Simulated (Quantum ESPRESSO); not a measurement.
# How BeSe (F-43m) screens a charge (Quantum ESPRESSO)

Aim: the relaxed cell of BeSe (F-43m) and its electronic and static dielectric tensors, which screen a charged defect from its periodic copies.

Main program and level: Quantum ESPRESSO 7.5; Quantum ESPRESSO plane-wave DFT, PBEsol, GBRV 1.5 PBEsol potentials.

## Step 1: Starting point

Symmetry: F-43m, No. 216, cubic system. The conventional cell has a = 5.168 Å, b = 5.168 Å, c = 5.168 Å, α = 90.00°, β = 90.00°, γ = 90.00°. Nearest to Be lie 4 Se at 2.24 Å. Nearest to Se lie 4 Be at 2.24 Å. Farther neighbours and most contacts between anions are not listed.

## Step 2: Relaxing cell and atoms

Linear response needs a structure at rest, so cell and atoms are relaxed first, and a last SCF run takes the basis of the final cell.

The input, pw.in:

```
&CONTROL
  calculation = 'vc-relax'
  prefix = 'pwscf'
  outdir = './tmp'
  pseudo_dir = './pseudo'
  tprnfor = .true.
  tstress = .true.
  disk_io = 'low'
  nstep = 70
  forc_conv_thr = 0.00019
  etot_conv_thr = 0.0001
/
&SYSTEM
  ibrav = 0
  nat = 2
  ntyp = 2
  ecutwfc = 40
  ecutrho = 324
  nbnd = 9
  occupations = 'fixed'
/
&ELECTRONS
  conv_thr = 2d-09
  electron_maxstep = 100
  mixing_beta = 0.5
/
&IONS
  ion_dynamics = 'bfgs'
/
&CELL
  press_conv_thr = 0.3
/
ATOMIC_SPECIES
Be     9.0122 be_pbesol_v1.4.uspp.F.UPF
Se    78.9710 se_pbesol_v1.uspp.F.UPF
CELL_PARAMETERS angstrom
   0.0000000000    2.5839687000    2.5839687000
   2.5839687000    0.0000000000    2.5839687000
   2.5839687000    2.5839687000    0.0000000000
ATOMIC_POSITIONS angstrom
Be     0.0000000000    0.0000000000    0.0000000000
Se     3.8759530500    3.8759530500    3.8759530500
K_POINTS automatic
9 9 9 0 0 0
```

The run is started by

```console
OMP_NUM_THREADS=1 mpirun -n 4 pw.x -nk 4 -in pw.in > pw.out
```

Log:

```text
[shortened: banners, details of potentials and solvers, and blank lines are left out]
     Message from routine setup:
     using ibrav=0 with symmetry is DISCOURAGED, use correct ibrav instead
     K-points division:     npool     =       4
     G-vector sticks info
     bravais-lattice index     =            0
     lattice parameter (alat)  =       6.9056  a.u.
     unit-cell volume          =     232.8565 (a.u.)^3
     number of atoms/cell      =            2
     number of atomic types    =            2
     number of electrons       =        10.00
     number of Kohn-Sham states=            9
     kinetic-energy cutoff     =      40.0000  Ry
     charge density cutoff     =     324.0000  Ry
     scf convergence threshold =      2.0E-09
     mixing beta               =       0.5000
     number of iterations used =            8  plain     mixing
     energy convergence thresh.=      1.0E-04
     force convergence thresh. =      1.9E-04
     press convergence thresh. =      3.0E-01
     Exchange-correlation= SLA  PW   PSX  PSC
                           (   1   4  10   8   0   0   0)
     nstep                     =           70
     crystal axes: (cart. coord. in units of alat)
               a(1) = (   0.000000   0.707107   0.707107 )
               a(2) = (   0.707107   0.000000   0.707107 )
               a(3) = (   0.707107   0.707107   0.000000 )
     PseudoPot. # 1 for Be read from file:
     be_pbesol_v1.4.uspp.F.UPF
     Pseudo is Ultrasoft, Zval =  4.0
[...]
PseudoPot. # 2 for Se read from file:
     se_pbesol_v1.uspp.F.UPF
     Pseudo is Ultrasoft + core correction, Zval =  6.0
[...]
atomic species   valence    mass     pseudopotential
     Be                4.00     9.01220     Be( 1.00)
     Se                6.00    78.97100     Se( 1.00)
     24 Sym. Ops. (no inversion) found
     site n.     atom                  positions (alat units)
         1        Be     tau(   1) = (   0.0000000   0.0000000   0.0000000  )
         2        Se     tau(   2) = (   1.0606602   1.0606602   1.0606602  )
     number of k points=    35
                       cart. coord. in units 2pi/alat
        k(    1) = (   0.0000000   0.0000000   0.0000000), wk =   0.0027435
        k(    2) = (   0.0785674   0.0785674  -0.0785674), wk =   0.0219479
[...]
Dense  grid:    22995 G-vectors     FFT dimensions: (  40,  40,  40)
     Smooth grid:     7823 G-vectors     FFT dimensions: (  27,  27,  27)
     starting charge       9.9998, renormalised to      10.0000
     Self-consistent Calculation
     iteration #  1     ecut=    40.00 Ry     beta= 0.50
     total energy              =     -71.52056676 Ry
     estimated scf accuracy    <       0.02970245 Ry
     iteration #  2     ecut=    40.00 Ry     beta= 0.50
[...]
total energy              =     -71.52069196 Ry
     estimated scf accuracy    <          3.4E-09 Ry
     iteration #  7     ecut=    40.00 Ry     beta= 0.50
[...]
k = 0.0000 0.0000 0.0000 (   965 PWs)   bands (ev):
   -93.5185  -8.5454   5.1958   5.1958   5.1958   9.3197  10.1873  10.1873
[...]
k = 0.0786 0.0786-0.0786 (   968 PWs)   bands (ev):
   -93.5185  -8.4258   4.1039   5.0281   5.0281   9.6083  10.4673  10.4673
[...]
[... the bands of further k-points are left out ...]
     highest occupied, lowest unoccupied level (ev):     5.1958    7.7826
!    total energy              =     -71.52069196 Ry
     estimated scf accuracy    <          6.2E-11 Ry
[...]
convergence has been achieved in   7 iterations
     Forces acting on atoms (cartesian axes, Ry/au):
     atom    1 type  1   force =    -0.00000000    0.00000000   -0.00000000
     atom    2 type  2   force =    -0.00000000   -0.00000000    0.00000000
     Total force =     0.000000     Total SCF correction =     0.000000
          total   stress  (Ry/bohr**3)                   (kbar)     P=      -17.34
  -0.00011787  -0.00000000  -0.00000000          -17.34       -0.00       -0.00
  -0.00000000  -0.00011787  -0.00000000           -0.00      -17.34       -0.00
[...]
number of scf cycles    =   1
     number of bfgs steps    =   0
     enthalpy           new  =     -71.5206919583 Ry
     new trust radius        =       0.0089934958 bohr
[...]
new unit-cell volume =    230.80399 a.u.^3 (    34.20162 Ang^3 )
[...]
CELL_PARAMETERS (angstrom)
  -0.000000000   2.576354196   2.576354196
   2.576354196  -0.000000000   2.576354196
[...]
ATOMIC_POSITIONS (angstrom)
Be              -0.0000000000        0.0000000000       -0.0000000000
Se               3.8645312940        3.8645312940        3.8645312940
[...]
Self-consistent Calculation
[...]
k = 0.0000 0.0000 0.0000 (   965 PWs)   bands (ev):
[...]
k = 0.0792 0.0792-0.0792 (   968 PWs)   bands (ev):
[...]
[... the bands of further k-points are left out ...]
     highest occupied, lowest unoccupied level (ev):     5.4509    7.9917
!    total energy              =     -71.52099900 Ry
[...]
convergence has been achieved in   6 iterations
     Forces acting on atoms (cartesian axes, Ry/au):
[...]
Total force =     0.000000     Total SCF correction =     0.000000
          total   stress  (Ry/bohr**3)                   (kbar)     P=       -0.05
[...]
number of scf cycles    =   3
     number of bfgs steps    =   2
     enthalpy           old  =     -71.5208871869 Ry
     enthalpy           new  =     -71.5209990013 Ry
     CASE: enthalpy          _new < enthalpy          _old
[...]
new trust radius        =       0.0000233394 bohr
[...]
new unit-cell volume =    227.74262 a.u.^3 (    33.74797 Ang^3 )
[...]
CELL_PARAMETERS (angstrom)
[...]
ATOMIC_POSITIONS (angstrom)
[...]
Self-consistent Calculation
[...]
End of self-consistent calculation
          k = 0.0000 0.0000 0.0000 (   941 PWs)   bands (ev):
   -93.2066  -8.4337   5.4513   5.4513   5.4513   9.7360  10.4392  10.4392
    10.4392
          k = 0.0792 0.0792-0.0792 (   950 PWs)   bands (ev):
   -93.2066  -8.3100   4.3373   5.2770   5.2770   9.9553  10.7279  10.7279
    11.3535
     [... the bands of further k-points are left out ...]
     highest occupied, lowest unoccupied level (ev):     5.4513    7.9920
!    total energy              =     -71.52094046 Ry
[...]
The total energy is the sum of the following terms:
     one-electron contribution =     -16.27686655 Ry
     hartree contribution      =       7.71849320 Ry
     xc contribution           =     -34.39780930 Ry
     ewald contribution        =     -28.56475781 Ry
     convergence has been achieved in   9 iterations
     Forces acting on atoms (cartesian axes, Ry/au):
     atom    1 type  1   force =     0.00000000    0.00000000    0.00000000
     atom    2 type  2   force =    -0.00000000   -0.00000000   -0.00000000
     Total force =     0.000000     Total SCF correction =     0.000000
          total   stress  (Ry/bohr**3)                   (kbar)     P=       -0.35
  -0.00000237   0.00000000   0.00000000           -0.35        0.00        0.00
   0.00000000  -0.00000237   0.00000000            0.00       -0.35        0.00
[...]
JOB DONE.
```

Run time: 8.4 s. Hardware: 4 MPI ranks of Intel Xeon Platinum 8488C (Sapphire Rapids), shared host; peak memory 0.34 GiB.

The volume goes from 34.51 to 33.75 Å³, a change of -2.2 %.

## Step 3: Response to a field and to displacements

After an SCF run on the relaxed cell, ph.x solves the response to a uniform field (electronic tensor, Born charges) and to each displacement at the zone centre; dynmat.x imposes the sum rule and adds the polar modes' share, which gives the static tensor.

The input, pw.in:

```
&CONTROL
  calculation = 'scf'
  prefix = 'pwscf'
  outdir = './tmp'
  pseudo_dir = './pseudo'
  tprnfor = .true.
  disk_io = 'low'
/
&SYSTEM
  ibrav = 0
  nat = 2
  ntyp = 2
  ecutwfc = 40
  ecutrho = 324
  nbnd = 9
  occupations = 'fixed'
/
&ELECTRONS
  conv_thr = 2d-09
  electron_maxstep = 100
  mixing_beta = 0.5
/
ATOMIC_SPECIES
Be     9.0122 be_pbesol_v1.4.uspp.F.UPF
Se    78.9710 se_pbesol_v1.uspp.F.UPF
CELL_PARAMETERS angstrom
   0.0000000000    2.5649126061    2.5649126061
   2.5649126061    0.0000000000    2.5649126061
   2.5649126061    2.5649126061    0.0000000000
ATOMIC_POSITIONS angstrom
Be     0.0000000000    0.0000000000    0.0000000000
Se     3.8473689092    3.8473689092    3.8473689092
K_POINTS automatic
8 8 8 0 0 0
```

The input, ph.in:

```
dielectric tensors
&INPUTPH
  prefix = 'pwscf'
  outdir = './tmp'
  tr2_ph = 1d-15
  epsil = .true.
  trans = .true.
  fildyn = 'dyn'
  alpha_mix(1) = 0.5
/
0.0 0.0 0.0
```

The input, dynmat.in:

```
&INPUT
  fildyn = 'dyn'
  asr = 'crystal'
  lperm = .true.
/
```

The run is started by

```console
OMP_NUM_THREADS=1 mpirun -n 4 pw.x -nk 4 -in pw.in > pw.out
OMP_NUM_THREADS=1 mpirun -n 4 ph.x -nk 4 -in ph.in > ph.out
OMP_NUM_THREADS=1 dynmat.x -in dynmat.in > dynmat.out
```

Log:

```text
[shortened: banners, details of potentials and solvers, and blank lines are left out]
[banner, memory and clock lines left out]
     ./tmp/pwscf.save/
     IMPORTANT: XC functional enforced from input :
     Exchange-correlation= PBESOL
                           (   1   4  10   8   0   0   0)
     Any further DFT definition will be discarded
     Please, verify this is what you really want
     G-vector sticks info
     Number and degeneracy of irreps per q-point
       N         xq(1)         xq(2)         xq(3)   N irreps
       1   0.000000000   0.000000000   0.000000000       2
        3   3
     Calculation of q =    0.0000000   0.0000000   0.0000000
     dielectric tensors
     bravais-lattice index     =            0
     lattice parameter (alat)  =       6.8547  a.u.
     unit-cell volume          =     227.7426 (a.u.)^3
     number of atoms/cell      =            2
     number of atomic types    =            2
     kinetic-energy cut-off    =      40.0000  Ry
     charge density cut-off    =     324.0000  Ry
     convergence threshold     =      1.0E-15
     beta                      =       0.5000
     number of iterations used =            4
     Exchange-correlation= PBESOL
                           (   1   4  10   8   0   0   0)
     crystal axes: (cart. coord. in units of alat)
               a(1) = (  0.0000  0.7071  0.7071 )
               a(2) = (  0.7071  0.0000  0.7071 )
               a(3) = (  0.7071  0.7071  0.0000 )
     Atoms inside the unit cell:
     site n.  atom      mass           positions (alat units)
        1  Be      9.0122   tau(    1) = (    0.00000    0.00000    0.00000  )
        2  Se     78.9710   tau(    2) = (    1.06066    1.06066    1.06066  )
     Computing dynamical matrix for
                    q = (   0.0000000   0.0000000   0.0000000 )
     25 Sym.Ops. (with q -> -q+G )
     G cutoff =  385.6188  (  22371 G-vectors)     FFT grid: ( 40, 40, 40)
     G cutoff =  190.4290  (   7799 G-vectors)  smooth grid: ( 27, 27, 27)
     number of k points=    29
                       cart. coord. in units 2pi/alat
        k(    1) = (   0.0000000   0.0000000   0.0000000), wk =   0.0039062
        k(    2) = (   0.0883883   0.0883883  -0.0883883), wk =   0.0312500
[...]
PseudoPot. # 1 for Be read from file:
     be_pbesol_v1.4.uspp.F.UPF
     Pseudo is Ultrasoft, Zval =  4.0
[...]
PseudoPot. # 2 for Se read from file:
     se_pbesol_v1.uspp.F.UPF
     Pseudo is Ultrasoft + core correction, Zval =  6.0
[...]
Mode symmetry, T_d (-43m)  point group:
     Electric field:
     Dielectric constant
     Born effective charges as d Force / d E
     Atomic displacements:
     There are    2 irreducible representations
     Representation     1      3 modes -  To be done
     Representation     2      3 modes -  To be done
     Alpha used in Ewald sum =   2.8000
     Electric Fields Calculation
      thresh= 1.000E-02 alpha_mix =  0.500 |ddv_scf|^2 =  1.778E-07
      thresh= 4.216E-05 alpha_mix =  0.500 |ddv_scf|^2 =  7.154E-09
      thresh= 8.458E-06 alpha_mix =  0.500 |ddv_scf|^2 =  5.351E-10
      thresh= 2.313E-06 alpha_mix =  0.500 |ddv_scf|^2 =  2.541E-12
      thresh= 1.594E-07 alpha_mix =  0.500 |ddv_scf|^2 =  8.051E-14
      thresh= 2.837E-08 alpha_mix =  0.500 |ddv_scf|^2 =  2.924E-15
      thresh= 5.407E-09 alpha_mix =  0.500 |ddv_scf|^2 =  4.326E-17
     End of electric fields calculation
          Dielectric constant in cartesian axis
          (       6.185964833      -0.000000000       0.000000000 )
          (      -0.000000000       6.185964833       0.000000000 )
          (       0.000000000       0.000000000       6.185964833 )
          Effective charges (d Force / dE) in cartesian axis without acoustic sum rule applied (asr)
           atom    1  Be    Mean Z*:        1.56560
      Ex  (        1.56560       -0.00000        0.00000 )
      Ey  (        0.00000        1.56560        0.00000 )
      Ez  (        0.00000        0.00000        1.56560 )
           atom    2  Se    Mean Z*:       -1.53935
      Ex  (       -1.53935       -0.00000        0.00000 )
      Ey  (       -0.00000       -1.53935        0.00000 )
      Ez  (       -0.00000        0.00000       -1.53935 )
          Effective charges Sum: Mean:        0.02625
              0.02625       -0.00000        0.00000
             -0.00000        0.02625        0.00000
[...]
Effective charges (d Force / dE) in cartesian axis with asr applied:
           atom    1  Be    Mean Z*:        1.55248
      E*x (        1.55248        0.00000        0.00000 )
      E*y (        0.00000        1.55248       -0.00000 )
      E*z (        0.00000       -0.00000        1.55248 )
           atom    2  Se    Mean Z*:       -1.55248
      E*x (       -1.55248       -0.00000       -0.00000 )
      E*y (       -0.00000       -1.55248        0.00000 )
      E*z (       -0.00000        0.00000       -1.55248 )
     Representation #   1 modes #   1   2   3
     Self-consistent Calculation
[...]
Self-consistent Calculation
      thresh= 1.000E-02 alpha_mix =  0.500 |ddv_scf|^2 =  1.955E-07
      thresh= 4.421E-05 alpha_mix =  0.500 |ddv_scf|^2 =  2.564E-08
      thresh= 1.601E-05 alpha_mix =  0.500 |ddv_scf|^2 =  6.179E-10
      thresh= 2.486E-06 alpha_mix =  0.500 |ddv_scf|^2 =  7.392E-12
      thresh= 2.719E-07 alpha_mix =  0.500 |ddv_scf|^2 =  3.098E-13
      thresh= 5.566E-08 alpha_mix =  0.500 |ddv_scf|^2 =  5.695E-15
      thresh= 7.547E-09 alpha_mix =  0.500 |ddv_scf|^2 =  4.407E-16
     End of self-consistent calculation
     Convergence has been achieved
     Number of q in the star =    1
     List of q in the star:
          1   0.000000000   0.000000000   0.000000000
          Dielectric constant in cartesian axis
          (       6.185964833      -0.000000000       0.000000000 )
          (      -0.000000000       6.185964833       0.000000000 )
          (       0.000000000       0.000000000       6.185964833 )
          Effective charges (d Force / dE) in cartesian axis without acoustic sum rule applied (asr)
           atom    1  Be    Mean Z*:        1.56560
      Ex  (        1.56560       -0.00000        0.00000 )
      Ey  (        0.00000        1.56560        0.00000 )
      Ez  (        0.00000        0.00000        1.56560 )
           atom    2  Se    Mean Z*:       -1.53935
      Ex  (       -1.53935       -0.00000        0.00000 )
      Ey  (       -0.00000       -1.53935        0.00000 )
      Ez  (       -0.00000        0.00000       -1.53935 )
          Effective charges Sum: Mean:        0.02625
              0.02625       -0.00000        0.00000
             -0.00000        0.02625        0.00000
[...]
Effective charges (d Force / dE) in cartesian axis with asr applied:
           atom    1  Be    Mean Z*:        1.55248
      E*x (        1.55248        0.00000        0.00000 )
      E*y (        0.00000        1.55248       -0.00000 )
      E*z (        0.00000       -0.00000        1.55248 )
           atom    2  Se    Mean Z*:       -1.55248
      E*x (       -1.55248       -0.00000       -0.00000 )
      E*y (       -0.00000       -1.55248        0.00000 )
      E*z (       -0.00000        0.00000       -1.55248 )
     Diagonalizing the dynamical matrix
     q = (    0.000000000   0.000000000   0.000000000 )
 **************************************************************************
     freq (    1) =      -0.705751 [THz] =     -23.541316 [cm-1]
     freq (    2) =      -0.705751 [THz] =     -23.541316 [cm-1]
     freq (    3) =      -0.705751 [THz] =     -23.541316 [cm-1]
     freq (    4) =      15.212350 [THz] =     507.429364 [cm-1]
     freq (    5) =      15.212350 [THz] =     507.429364 [cm-1]
     freq (    6) =      15.212350 [THz] =     507.429364 [cm-1]
 **************************************************************************
     Mode symmetry, T_d (-43m)  point group:
     freq (   1-   3) =        -23.5  [cm-1]   --> T_2  G_15 P_4   I+R
     freq (   4-   6) =        507.4  [cm-1]   --> T_2  G_15 P_4   I+R
     INITIALIZATION:
     DIELECTRIC CONSTANT AND EFFECTIVE CHARGES:
     DYNAMICAL MATRIX:
      Additional routines
```

Wall time 31 s (4 MPI ranks); peak memory 0.4 GiB.

dynmat.x ends with

```
# mode   [cm-1]    [THz]      IR
    1     -0.00   -0.0000    0.0000
    2     -0.00   -0.0000    0.0000
    3     -0.00   -0.0000    0.0000
    4    509.12   15.2631    6.8742
    5    509.12   15.2631    6.8742
    6    509.12   15.2631    6.8742

Electronic dielectric permittivity tensor (relative, adimensional)
         6.185965   -0.000000    0.000000
        -0.000000    6.185965    0.000000
         0.000000    0.000000    6.185965

 ... with zone-center polar mode contributions
         7.861992   -0.000000    0.000000
        -0.000000    7.861992   -0.000000
         0.000000   -0.000000    7.861992
```

Electronic dielectric tensor:

```
6.19 0.00 0.00
0.00 6.19 0.00
0.00 0.00 6.19
```

Static dielectric tensor:

```
7.86 0.00 0.00
0.00 7.86 0.00
0.00 0.00 7.86
```

Optical modes at the zone centre without the long-range field (cm⁻¹): 509, 509, 509.

## Step 4: Outcome

```yaml
electronic_dielectric_constant_mean: 6.19
static_dielectric_constant_mean: 7.86
lowest_optical_mode: 509 cm⁻¹
highest_optical_mode_without_the_long_range_field: 509 cm⁻¹
```

The electrons alone screen by 6.19 on average and the ions raise this to 7.86, so the ions give 21 % of the static constant. All optical modes are real, so the cell is stable against zone-centre distortions; other wavevectors weren't tested. Before the sum rule the lowest modes stood at -24 cm⁻¹, a measure of the numerical error of soft modes. A semilocal functional tends to give too large an electronic constant, the mesh wasn't converged for it, and all is harmonic and at 0 K.

[Logs are printed without paths, hosts, clocks, repeated set-up lines and the standing remarks that a program may print on its own settings, such as how far it seeks lower states.]

[Hosts, paths, dates, database ids (printed as entryN), source tags and the programs' standing remarks are cut or masked in the printed files.]
